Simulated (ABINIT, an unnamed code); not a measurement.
**GaP (F-43m): third-order response**

Wanted: vibrational spectra of GaP (F-43m) from linear and non-linear response.

Calculated with ABINIT 10.8.3; DFT LDA, scalar-relativistic, plane waves, HGH norm-conserving pseudopotentials.

**Measured values to reproduce.**

“Temperature dependence of the optical phonon reflection band in GaP” (2021, arxiv:2105.06662) quotes from earlier work for GaP, zinc blende (literature value (Refs. 34, 36)): static dielectric constant (static dielectric constant (paper prints symbol eps_inf but compares …) 11.147 [Literature value printed with the symbol eps_inf, but compared with the static constant …]; Raman mode (TO at Gamma) 367.3 cm⁻¹ at 300 K; infrared mode (TO at Gamma) 366.3 ± 0.3 cm⁻¹ at 300 K.

Report form: the programs' logs are mostly left out.

### Step 1. The starting structure

It takes space group F-43m (No. 216, cubic). The conventional cell has a = 5.388 Å, b = 5.388 Å, c = 5.388 Å, α = 90.00°, β = 90.00°, γ = 90.00°. Nearest to Ga lie 4 P at 2.33 Å. P has 4 Ga at 2.33 Å nearest. Farther neighbours are not listed.

### Step 2. Relaxing the cell and atoms

The harmonic expansion starts where the forces on the atoms vanish, and stress shifts the frequencies, so cell and atoms are relaxed with tight thresholds.

The starting cell comes from a relaxation made beforehand in the unnamed code (LDA, PseudoDojo NC).

Input file relax.abi:

```
# relaxation
ionmov 2
optcell 2
ecutsm 0.5
dilatmx 1.08
ntime 40
tolmxf 2.0d-06
tolvrs 1.0d-14
prtwf 0
prtden 0
chksymtnons 0

# basis, mesh and filling
ecut 24.0
ixc 7
ngkpt 8 8 8
nshiftk 1
shiftk 0.0 0.0 0.0
istwfk *1
occopt 1
nband 4
nstep 100
diemac 9.0
prtebands 0
prtgsr 0

# cell and atoms
acell 7.199588386 7.199588386 7.199588386
rprim 
    0.0 0.7071067812 0.7071067812
    0.7071067812 0.0 0.7071067812
    0.7071067812 0.7071067812 0.0
ntypat 2
znucl 31 15
natom 2
typat 1 2
xred 
    0.0 0.0 0.0
    0.25 0.25 0.25
pp_dirpath "./pseudo"
pseudos "Ga.hgh, P.hgh"
```

On the command line:

```console
$ OMP_NUM_THREADS=1 mpirun -n 2 abinit relax.abi > relax.log
```

Step by step:

```csv
step,energy less that of the first step (eV),largest force (eV/Å),volume (Å³)
1,0.0000,0.0000,39.10
2,-0.0068,0.0000,38.72
3,-0.0151,0.0000,37.59
4,-0.0152,0.0000,37.65
5,-0.0152,0.0000,37.65
```

```csv
"conventional cell, symmetrised",before,after,change
a (Å),5.388,5.320,-1.3 %
b (Å),5.388,5.320,-1.3 %
c (Å),5.388,5.320,-1.3 %
volume (Å³/atom),19.55,18.83,-3.7 %
```

Final coordinates:

```cif
data_structure
_symmetry_space_group_name_H-M 'P 1'
_symmetry_Int_Tables_number 1
_cell_length_a 3.7621
_cell_length_b 3.7621
_cell_length_c 3.7621
_cell_angle_alpha 60.000
_cell_angle_beta 60.000
_cell_angle_gamma 60.000
_cell_volume 37.65
loop_
_atom_site_label
_atom_site_type_symbol
_atom_site_fract_x
_atom_site_fract_y
_atom_site_fract_z
_atom_site_occupancy
Ga1 Ga 0.00000 0.00000 0.00000 1
P2 P 0.25000 0.25000 0.25000 1
```

Read from the output:

```yaml
volume_per_atom: 18.83 Å³
pressure: -1.03e-5 GPa
```

The volume changes by -3.7 % from the cell with which this run began.

### Step 3. Ground state

First-order wavefunctions inherit every error of the ground state, hence the very tight tolvrs. The mesh is shifted off Γ, since shifted meshes converge sums over the zone faster.

Input file gs.abi:

```
# ground state
tolvrs 1.0d-16
prtden 1
prtwf 1

# basis, mesh and filling
ecut 24.0
ixc 7
ngkpt 6 6 6
nshiftk 4
shiftk 
    0.5 0.5 0.5
    0.5 0.0 0.0
    0.0 0.5 0.0
    0.0 0.0 0.5
istwfk *1
occopt 1
nband 4
nstep 100
diemac 9.0
prtebands 0
prtgsr 0

# cell and atoms
acell 7.109317385 7.109317385 7.109317385
rprim 
    0.0 0.7071067812 0.7071067812
    0.7071067812 0.0 0.7071067812
    0.7071067812 0.7071067812 0.0
ntypat 2
znucl 31 15
natom 2
typat 1 2
xred 
    0.0 0.0 0.0
    0.25 0.25 0.25
pp_dirpath "./pseudo"
pseudos "Ga.hgh, P.hgh"
```

On the command line:

```console
$ OMP_NUM_THREADS=1 mpirun -n 2 abinit gs.abi > gs.log
```

This step gave:

```yaml
pressure: -0.1213 GPa
```

The cell stands at -0.12 GPa: the relaxation ran with a smoothed cutoff and on another k mesh.

### Step 4. Empty bands

Empty bands on the ground state's density check that the gap assumed so far is there in this cell.

Input file gap.abi:

```
# empty bands on the ground state's density
iscf -2
getden_filepath "gso_DEN"
tolwfr 1.0d-12
nbdbuf 2
prtwf 0

# basis, mesh and filling
ecut 24.0
ixc 7
ngkpt 8 8 8
nshiftk 1
shiftk 0.0 0.0 0.0
istwfk *1
occopt 1
nband 8
nstep 100
diemac 9.0
prtebands 0
prtgsr 0

# cell and atoms
acell 7.109317385 7.109317385 7.109317385
rprim 
    0.0 0.7071067812 0.7071067812
    0.7071067812 0.0 0.7071067812
    0.7071067812 0.7071067812 0.0
ntypat 2
znucl 31 15
natom 2
typat 1 2
xred 
    0.0 0.0 0.0
    0.25 0.25 0.25
pp_dirpath "./pseudo"
pseudos "Ga.hgh, P.hgh"
```

On the command line:

```console
$ OMP_NUM_THREADS=1 mpirun -n 2 abinit gap.abi > gap.log
```

Read from the output:

| Quantity | Value |
| --- | --- |
| gap on the k-mesh | 1.454 eV |

In this cell the gap on the mesh is 1.5 eV, indirect (smallest direct 2.4 eV), so fixed occupations hold.

### Step 5. Linear response at Γ

The derivative of the wavefunctions by k comes first, since the response to a field is built on it; then the field and the displacements that symmetry doesn't supply are solved at q = 0. By the 2n+1 theorem the first-order wavefunctions also give third derivatives: Raman tensors and the non-linear susceptibility.

It reads the wavefunctions written in step 3.

Input file dfpt_gamma.abi:

```
ndtset 3

# common to the responses
getwfk_filepath "gso_WFK"
kptopt 2
nqpt 1
qpt 0.0 0.0 0.0
asr 0
chneut 0

# d/dk
rfelfd1 2
rfdir1 1 1 1
iscf1 -3
tolwfr1 1.0d-20

# displacements, field
rfphon2 1
rfatpol2 1 2
rfdir2 1 1 1
rfelfd2 3
getddk2 1
tolvrs2 1.0d-10
prepanl2 1
prtden2 1

# third order
optdriver3 5
getden_filepath3 "gso_DEN"
get1den3 2
get1wf3 2
getddk3 1
d3e_pert1_elfd3 1
d3e_pert1_phon3 1
d3e_pert1_atpol3 1 2
d3e_pert1_dir3 1 1 1
d3e_pert2_elfd3 1
d3e_pert2_dir3 1 1 1
d3e_pert3_elfd3 1
d3e_pert3_dir3 1 1 1
usepead3 1
tolvrs3 1.0d-10

# basis, mesh and filling
ecut 24.0
ixc 7
ngkpt 6 6 6
nshiftk 4
shiftk 
    0.5 0.5 0.5
    0.5 0.0 0.0
    0.0 0.5 0.0
    0.0 0.0 0.5
istwfk *1
occopt 1
nband 4
nstep 100
diemac 9.0
prtebands 0
prtgsr 0

# cell and atoms
acell 7.109317385 7.109317385 7.109317385
rprim 
    0.0 0.7071067812 0.7071067812
    0.7071067812 0.0 0.7071067812
    0.7071067812 0.7071067812 0.0
ntypat 2
znucl 31 15
natom 2
typat 1 2
xred 
    0.0 0.0 0.0
    0.25 0.25 0.25
pp_dirpath "./pseudo"
pseudos "Ga.hgh, P.hgh"
```

On the command line:

```console
$ OMP_NUM_THREADS=1 mpirun -n 2 abinit dfpt_gamma.abi > dfpt_gamma.log
```

Read from the output:

* miss of the charge sum rule: 0.007599 e
* largest acoustic frequency at the zone centre before the sum rule: 0.79 cm⁻¹
* highest optical zone-centre mode (no LO-TO term): 369.4 cm⁻¹
* lowest optical zone-centre mode: 369.4 cm⁻¹
* mean high-frequency dielectric constant: 9.943
* largest Born charge in size (third of the trace): 2.026 e

Born charge (rows field, columns displacement), before the sum rule (e), principal values of the symmetric part by kind of site:

```csv
atom,atoms with these values,low,middle,high,mean
Ga1,1,2.02,2.02,2.02,2.02
P2,1,-2.03,-2.03,-2.03,-2.03
```

In full for Ga1:

```
2.02 0.00 0.00
0.00 2.02 0.00
0.00 0.00 2.02
```

High-frequency dielectric tensor:

```
9.94 0.00 0.00
0.00 9.94 0.00
0.00 0.00 9.94
```

The acoustic modes at Γ come out as far as 0.8 cm⁻¹ from zero, where they should vanish, a small numerical error; the Born charges miss their sum rule by 0.0076 e, which is good.

### Step 6. Zone-centre analysis

anaddb reads the merged derivatives, imposes the acoustic sum rule and charge neutrality, and adds the LO-TO term along chosen directions.

Input file anaddb.abi:

```
ddb_filepath "gamma_DDB"
output_file "anaddb.abo"
outdata_prefix "anaddb"
asr 1
chneut 1
enunit 2
eivec 1
nph1l 1
qph1l 0.0 0.0 0.0 1.0
dieflag 1
nph2l 3
qph2l 
    1.0 0.0 0.0 0.0
    0.0 0.0 1.0 0.0
    1.0 1.0 1.0 0.0
nlflag 1
ramansr 1
alphon 1
prtmbm 1
```

Input file mrgddb.in:

```
gamma_DDB
merged
3
dfpt_gammao_DS2_DDB
dfpt_gammao_DS3_DDB
gso_DDB
```

On the command line:

```console
$ mrgddb < mrgddb.in > mrgddb.log
$ OMP_NUM_THREADS=1 anaddb anaddb.abi > anaddb.log
```

Numbers from this step:

```yaml
mean_static_dielectric_constant: 11.77
highest_mode_moved_by_the_lo_to_term: 401.9 cm⁻¹
```

No LO-TO term; unit eigenvectors of the mass-weighted matrix, from anaddb's displacements. The modes at Γ (shares of kinetic energy by element, %):

```csv
mode,frequency (cm⁻¹),symmetry,Ga %,P %
1,0.0,acoustic,69,31
2,0.0,acoustic,69,31
3,0.0,acoustic,69,31
4,369.4,T2,31,69
5,369.4,T2,31,69
6,369.4,T2,31,69
```

Displacements in mode 4 (369.4 cm⁻¹), the largest set to 1:
```
Ga1  0.00  0.00  0.44
P2   0.00  0.00 -1.00
```

Trace of the oscillator strength, degenerate modes summed. Infrared lines, with heights relative to the strongest:

```csv
position (cm⁻¹),lines merged,"IR intensity, relative"
369,3,100
```

From anaddb's Raman susceptibilities, degenerate modes summed; transverse modes, the longitudinal lines of polar modes are not listed. Raman lines, with heights relative to the strongest:

```csv
position (cm⁻¹),lines merged,"Raman activity (Å⁴/amu), powder, relative"
369,3,100
```

Static dielectric tensor (ions relaxed, fixed cell):

```
11.77  0.00  0.00
 0.00 11.77  0.00
 0.00  0.00 11.77
```

Non-linear optical d (pm/V). Tensor:

```csv
field along,xx,yy,zz,yz,xz,xy
x,0,0,0,33.2,0,0
y,0,0,0,0,33.2,0
z,0,0,0,0,0,33.2
```

The rule moves no optical mode by more than 0.1 cm⁻¹.

### Step 7. Sum rules set otherwise (asr 0)

Without the rule the raw error of the acoustic modes shows.

Changes to anaddb.abi since step 6:

```diff
@@ -3,4 +3,4 @@
 outdata_prefix "anaddb"
-asr 1
-chneut 1
+asr 0
+chneut 0
 enunit 2
```

mrgddb.in is that of step 6.

Zone-centre frequencies as printed; negative means imaginary. Modes:

```csv
mode,frequency (cm⁻¹)
1,0.79
2,0.79
3,0.79
4,369.4
5,369.4
6,369.4
```

### Step 8. The same in the unnamed code

The same cell goes through another code, with its own cutoff. The potentials differ. Its k mesh is centred on Γ.

This step: DFT LDA, scalar-relativistic, plane waves, PseudoDojo norm-conserving pseudopotentials (unnamed code).

Input file input.yaml:

```yaml
crystal:
  lattice:
    - [0.0, 2.6601984634, 2.6601984634]
    - [2.6601984634, 0.0, 2.6601984634]
    - [2.6601984634, 2.6601984634, 0.0]
  atoms:
    - { symbol: Ga, position: [0.0, 0.0, 0.0] }
    - { symbol: P, position: [0.25, 0.25, 0.25] }
kpoints:
  mp_grid: { grid: [8, 8, 8] }
hamiltonian:
  xc: lda
  pseudopotentials: { kind: nc, accuracy: standard }
scf:
  occupations: { method: fixed }
output:
  eigenvalues: true
phonons:
  method: dfpt
  dielectric: true
  rigid_motions: translations
  raman: true
```

On the command line:

```console
$ dft run input.yaml --threads 2 --pin off --max-ram 4096MiB --backend cpu --events-out ev --progress --plain --runs-dir out
```

Run time: 99 s. Hardware: 2 threads; peak memory 0.93 GiB.

Read from the output:

| Quantity | Value |
| --- | --- |
| gap on the k-mesh | 1.358 eV |
| sum-rule residual before enforcement | 5.86e-4 eV/Å² |
| miss of the charge sum rule | 0.001023 e |
| estimated error of the dielectric tensor | 0.03353 |
| estimated error of the Born charges | 0.01498 e |
| highest optical zone-centre mode (no LO-TO term) | 382.3 cm⁻¹ |
| lowest optical zone-centre mode | 382.3 cm⁻¹ |
| mean high-frequency dielectric constant | 10.43 |
| largest Born charge in size (third of the trace) | 1.984 e |
| mean static dielectric constant | 12.07 |
| highest mode moved by the LO-TO term | 411.3 cm⁻¹ |

Transverse modes. Lines of the infrared spectrum (strongest = 100):

```csv
position (cm⁻¹),label,"IR intensity ((D/Å)²/amu), degenerate modes summed, relative"
382,T2,100
```

Activity x (w_L - w)^4 (n + 1)/w, 532 nm, 300 K. Raman lines, with heights relative to the strongest:

```csv
position (cm⁻¹),label,"Stokes intensity, strongest 100"
382,T2,100
```

The log warns that the force constants on this k mesh are to be taken as unconverged.

### Step 9. Side by side: ABINIT HGH and the unnamed code, PseudoDojo

Worked out from the results:

```
root-mean-square difference : 12.9 cm⁻¹
largest difference          : 12.9 cm⁻¹
```

Optical modes, paired by symmetry label. Frequencies side by side, by row:

```csv
q (reciprocal lattice),mode,ABINIT HGH (cm⁻¹),"unnamed code, PseudoDojo (cm⁻¹)"
0 0 0,4,369.4,382.3
0 0 0,5,369.4,382.3
0 0 0,6,369.4,382.3
```

The two runs side by side. Further quantities:

```csv
quantity,ABINIT HGH,"unnamed code, PseudoDojo"
mean ε∞,9.943,10.43
"largest Born charge in size (e; the first before, the second after the charge sum rule)",2.026,1.984
summed IR intensity ((D/Å)²/amu),13.2,12.71
summed Raman activity (Å⁴/amu),229.3,206.6
```

At the zone centre the largest difference (acoustic modes at Γ apart) is 3 % of the highest mode; the summed Raman activity differs by 11 %.

### Step 10. What came out

```
space group after relaxation                                           : F-43m
volume per atom                                                        : 18.8 Å³
highest optical zone-centre mode (no LO-TO term)                       : 369.4 cm⁻¹
highest mode moved by the LO-TO term                                   : 401.9 cm⁻¹
mean high-frequency dielectric constant                                : 9.94
largest Born charge in size (third of the trace)                       : 2.03 e
mean static dielectric constant                                        : 11.8
imaginary optical modes at the zone centre (no q mesh in this session) : none
largest difference from the unnamed code, PseudoDojo                             : 12.9 cm⁻¹
```

What this shows: The largest Raman activity of GaP (F-43m) lies at 369 cm⁻¹ and the strongest infrared line at 369 cm⁻¹ (transverse modes). At the LDA level the optical modes of GaP (F-43m) at the zone centre (no LO-TO term) lie at 369 cm⁻¹. Along the directions run, the highest mode that the macroscopic field moves lies at 402 cm⁻¹. Lattice motion raises the mean dielectric constant from 9.943 to 11.77. The Raman intensities rest on static tensors of the transverse modes; green light lies near or above this gap, where resonance changes them. The Born charge of Ga is 2.019 e against a formal charge of +3: moving the atom carries less polarisation than a rigid ion would, as is usual in tetrahedral, largely covalent crystals. The Lyddane-Sachs-Teller relation holds: (ωLO/ωTO)² is 1.18 and ε₀/ε∞ is 1.18. ABINIT HGH and the unnamed code, PseudoDojo differ by 12.9 cm⁻¹ in the root mean square and by 12.9 cm⁻¹ at most, 3.5 % of the highest mode compared (acoustic modes at Γ left out); the two use different potentials, and the cell was not relaxed for the second set. The mean ε∞ is 9.943 against 10.43, and the potentials differ. These are harmonic frequencies at zero temperature: anharmonic shifts and linewidths and thermal expansion are left out. The HGH files keep few electrons and have no core correction, which is cheap but rough for Ga. The unnamed code's log warns that force constants on this k mesh are to be taken as unconverged.

Computed beside measured:

| quantity | measured | LDA norm-conserving, ABINIT |
| --- | --- | --- |
| static dielectric constant (mean of the tensor) | 11.147 | 11.77 (+5.6 %) |
| Raman mode, TO at Gamma (cm⁻¹) | 367.3 | 369 (+0.6 %) |
| infrared mode, TO at Gamma (cm⁻¹) | 366.3 | 369 (+0.8 %) |

Measured values from arxiv:2105.06662 (2021).

Verdict: The static dielectric constant is off by +5.6 %: good agreement. The Raman mode is off by +0.6 %: good agreement. The infrared mode is off by +0.8 %: good agreement. The grades are ours: good and fair within 10 and 25 % for the static dielectric constant, 3 and 7 % for the Raman mode and 3 and 7 % for the infrared mode. Zero-point motion and thermal expansion (measured at up to 300 K) are not in the computed static dielectric constant, Raman mode and infrared mode. Limits of convergence are named above.

[Host names and launcher messages were left out of these logs when they were recorded.]

[Logs are printed without paths, hosts, clocks, repeated set-up lines and the standing remarks that a program may print on its own settings, such as how far it seeks lower states.]

[Hosts, paths, dates, database ids (printed as entryN), source tags and the programs' standing remarks are cut or masked in the printed files.]
